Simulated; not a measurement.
# KF (Pm-3m): phonons and vibrational spectra, part 2 of 2

The cell of KF (Pm-3m) is at rest. What are its phonons?

DFT PBEsol, scalar-relativistic, plane waves, PAW.

So far: The structure; Response at finite wavevector.

## Step 2: Response at finite wavevector (continued)

Interpolated from a 4×4×4 q mesh, with the LO-TO term (at Γ the limit along the path; where Γ stands inside the path, tables give the limit on arrival). Phonon branches along the path, in cm⁻¹:

```tsv
point	branch 1	branch 2	branch 3	branch 4	branch 5	branch 6
Γ	0	0	0	147	147	311
halfway	42	42	137	137	141	300
X	66	66	123	123	218	274
halfway	56	114	132	171	196	241
M	43	105	172	172	205	205
halfway	47	127	127	142	176	263
Γ	0	0	0	147	147	311
halfway	124	124	138	173	173	234
R	156	156	156	206	206	206
halfway	120	130	168	170	182	223
X	66	66	123	123	218	274
jump to R	156	156	156	206	206	206
halfway	116	164	164	167	205	205
M	43	105	172	172	205	205
```

The phonon branches as a text plot (rows in cm⁻¹):

```
    305 |****                   ****
    292 |    **                *    *
    279 |      **             *      **                  *
    266 |        **          *                         **
    253 |          *                   *              *
    240 |                  **           *            *
    227 |           *     *                         *
    214 |      ****  **  *               **       **   ***
    201 |          *  ****                 *******    *   *******
    188 |     *     **    ***            ***      ****     *
    175 |            *****   *          *          **       * ***
    162 |    *     * **  **** **     ***    ******* **    ****
    149 |***      * *      **   *****    *****  ***   *   *
    136 |   **               ***        ***       ***  *   ** *
    123 |     ******       ****        **           *   **     *
    110 |          ********   *        *             *       *  *
     97 |         *            *     **               *
     84 |  *                   *     **                *      *
     71 |       **              *   *                   **
     58 | *   **  ***           *   *                          *
     45 |   **       **********                                 *
     32 |* *                   * * *
     19 | *                     *
      6 |*                       **
         Γ      X      M          Γ            R        X|R     M
```

Tetrahedra on a 20×20×20 mesh, mean over bins of 5 cm-1. Interpolated from a 4×4×4 q mesh. Phonon density of states against wavenumber; read off at these points:

```tsv
wavenumber (cm⁻¹)	phonon density of states (1/cm⁻¹/cell)
2	1.0e-5
12	2.7e-4
18	4.8e-4
28	0.00146
38	0.00368
42	0.00532
52	0.02
62	0.0231
68	0.0214
78	0.0164
88	0.0158
92	0.0160
102	0.0149
112	0.0239
118	0.0296
128	0.0420
138	0.0458
142	0.0489
152	0.0489
158	0.0539
162	0.0521
172	0.0504
178	0.0354
188	0.0341
198	0.0270
202	0.0286
212	0.0178
222	0.0118
228	0.0111
238	0.0102
248	0.00977
252	0.00961
262	0.0094
272	0.0091
278	0.00743
288	0.00547
298	0.00392
302	0.00307
312	7.0e-5
```

The partial phonon density of states has structure finer than the step of the table below, so its rows give means over 10 cm⁻¹, whole bins alone (the curve runs from -10 to 330 cm⁻¹). Peaks (cm⁻¹: height): F 129.1: 0.0267, 165.4: 0.0261, 182.5: 0.0242, 193.2: 0.0279, 203.9: 0.0277; K 58.5: 0.0225, 77.7: 0.0242, 99.1: 0.0220, 126.9: 0.0225, 144.0: 0.0260, 156.9: 0.0372.

Phonopy on the run's constants, 17x17x17 mesh, Gaussian sigma 2.4 cm-1. Interpolated from a 4×4×4 q mesh. Table of partial phonon density of states by wavenumber; means over each step; values in 1/cm⁻¹/cell:

```tsv
wavenumber (cm⁻¹)	F	K
0	2.0e-5	4.1e-5
10	1.2e-4	2.5e-4
20	2.4e-4	5.4e-4
30	5.0e-4	0.00124
40	0.00143	0.00454
50	0.00204	0.0135
60	0.00169	0.0194
70	0.00192	0.0159
80	0.00213	0.0184
90	3.9e-4	0.00785
100	0.00288	0.0196
110	0.00713	0.0118
120	0.0157	0.0147
130	0.0254	0.0204
140	0.0236	0.0212
150	0.0242	0.0247
160	0.0194	0.0319
170	0.0201	0.0271
180	0.0212	0.0162
190	0.0206	0.00930
200	0.0229	0.00636
210	0.0199	0.00324
220	0.0119	0.00107
230	0.0101	9.1e-4
240	0.00871	0.00110
250	0.00822	0.00129
260	0.00791	0.00143
270	0.00742	0.00157
280	0.00540	0.00159
290	0.00374	0.00141
300	0.00247	0.00107
310	8.2e-4	3.8e-4
320	6.5e-6	3.2e-6
```

Second derivatives of the energy by pair, one row for each kind of neighbour of each atom listed. Each entry sums the pair over the periodic images of the supercell that the q mesh stands for, and in a polar crystal it holds the long-range dipole part too. Force constants by pair, by row:

```tsv
atom	neighbour	distance (Å)	third of the trace (eV/Å²)	along the pair's line (eV/Å²)
K1	itself	0	2.818	–
K1	F	2.751	-0.2486	-0.1338
K1	K	3.176	-0.118	-1.011
K1	K	4.492	-0.016	-0.2171
K1	F	5.267	0.0161	0.1427
K1	K	5.501	-0.0269	-0.1282
K1	K	6.352	-0.0246	-0.1657
K1	F	6.922	0.0179	0.058
K1	K	7.102	-0.0173	-0.0649
F2	itself	0	2.392	–
F2	K	2.751	-0.2486	-0.1338
F2	F	3.176	-0.0552	-0.6296
F2	F	4.492	-0.0032	-0.178
F2	K	5.267	0.0161	0.1427
F2	F	5.501	-0.0418	-0.1656
F2	F	6.352	-0.0239	-0.1584
F2	K	6.922	0.0179	0.058
F2	F	7.102	-0.0157	-0.0617
```

Harmonic thermodynamic functions per atom, from the density of states. Interpolated from a 4×4×4 q mesh. Thermodynamic functions, by row:

```tsv
T (K)	F_vib (meV/atom)	S (J/mol-atom/K)	C_V (J/mol-atom/K)
0	28.73	0	0
50	28.2	3.527	7.525
100	24.21	11.95	16.68
200	4.19	25.75	22.3
300	-27.63	35.1	23.7
400	-67.74	42.01	24.23
500	-114.2	47.44	24.48
600	-165.8	51.92	24.62
700	-221.6	55.72	24.71
800	-281.1	59.02	24.76
900	-343.8	61.94	24.8
1000	-409.4	64.56	24.83
```

Harmonic mean-square displacement, third of the trace. Interpolated from a 4×4×4 q mesh. Mean square displacements, by row:

```tsv
T (K)	K1 U_eq (Å²)	F2 U_eq (Å²)
0	0.00406	0.00559
100	0.00812	0.00828
300	0.02178	0.01979
600	0.04305	0.03853
```

Symmetry leaves 10 wavevectors to solve. The lowest mode among them, the acoustic zeros apart, lies at q = (0, 0, 0.25) and is real, 42.4 cm⁻¹.

## Step 3: Isotope substitution

An isotope changes the mass and not the force constants, so no new electronic calculation is needed; the shifts show which modes move this element.

The same force constants with the mass of K changed from 39.098 to 40.962 u (phonopy, no LO-TO term). Both lists are sorted by frequency; levels can cross, so a row need not hold one and the same mode. Modes under 3 cm⁻¹ are left out. Isotope shifts, by row:

```tsv
q	rank	natural mass (cm⁻¹)	changed mass (cm⁻¹)
0 0 0	4	146.6	145.5
0 0 0	5	146.6	145.5
0 0 0	6	146.6	145.5
0 0 0.25	1	42.41	41.65
0 0 0.25	2	42.41	41.65
0 0 0.25	3	136.7	136
0 0 0.25	4	136.7	136
0 0 0.25	5	140.8	138.5
0 0 0.25	6	300.2	298.3
0 0 -0.5	1	65.72	64.21
0 0 -0.5	2	65.72	64.21
0 0 -0.5	3	123.2	123.2
0 0 -0.5	4	123.2	123.2
0 0 -0.5	5	217.6	212.6
0 0 -0.5	6	274.1	274.1
0 0.25 0.25	1	47.31	46.38
0 0.25 0.25	2	126.9	124.3
0 0.25 0.25	3	126.9	126.4
0 0.25 0.25	4	142.5	140
0 0.25 0.25	5	176	175.4
0 0.25 0.25	6	263.1	261.6
```

A mode of this element alone would shift by -2.30 %. The highest zone-centre frequency without the field goes from 146.6 to 145.5 cm⁻¹ (-0.8 %). The product of the frequency ratios over all optical modes at Γ is 0.978; the product rule, (m/m′)^(3k/2) (M′/M)^(3/2) with k = 1 such atoms and M the mass of the cell, gives 0.978.

## Step 4: Outcome

- space group (within 0.01 Å): Pm-3m
- volume per atom: 16.0 Å³
- gap on the k-mesh: 6.66 eV
- highest optical mode at the zone centre (no LO-TO term): 147 cm⁻¹
- top of the zone-centre spectrum with the field: 311 cm⁻¹
- lowest optical zone-centre mode: 147 cm⁻¹
- mean high-frequency dielectric constant: 2.22
- mean static dielectric constant: 10.0
- largest Born charge (third of the trace): 1.18 e
- lowest mode on the q mesh (acoustic modes at Γ apart): 42.4 cm⁻¹
- highest frequency on the path or at a solved wavevector: 311 cm⁻¹
- zero-point energy per atom: 28.7 meV
- heat capacity at 300 K: 23.7 J/(mol atoms K)
- vibrational entropy at 300 K: 35.1 J/(mol atoms K)
- Debye temperature (second moment): 306 K
- imaginary modes on the 4×4×4 q mesh: none

**Reading.** The structure is a minimum as far as tested: no mode is imaginary at the 10 irreducible wavevectors of the 4×4×4 mesh, and the softest away from the acoustic zeros lies at 42 cm⁻¹. Without the field, the optical modes at Γ form one degenerate level at 147 cm⁻¹. With the macroscopic field of the longitudinal modes the top of the zone-centre spectrum lies at 311 cm⁻¹, against 147 cm⁻¹ without it. Lattice motion raises the mean dielectric constant from 2.223 to 10.04. The strongest infrared line is at 147 cm⁻¹. No mode is Raman active to first order. These are harmonic frequencies at zero temperature: anharmonic shifts, linewidths and thermal expansion are left out.

Cost of the run (DFPT phonons and Raman tensors, PBEsol, KF, 2 atoms, k-mesh 8×8×8, cutoff 420 eV, q-mesh 4×4×4): 2.3 min of wall time on 4 threads of Arm Neoverse V2, overloaded host.

[Logs are printed without paths, hosts, clocks, repeated set-up lines and the standing remarks that a program may print on its own settings, such as how far it seeks lower states.]

[Hosts, paths, dates, database ids (printed as entryN), source tags and the programs' standing remarks are cut or masked in the printed files.]
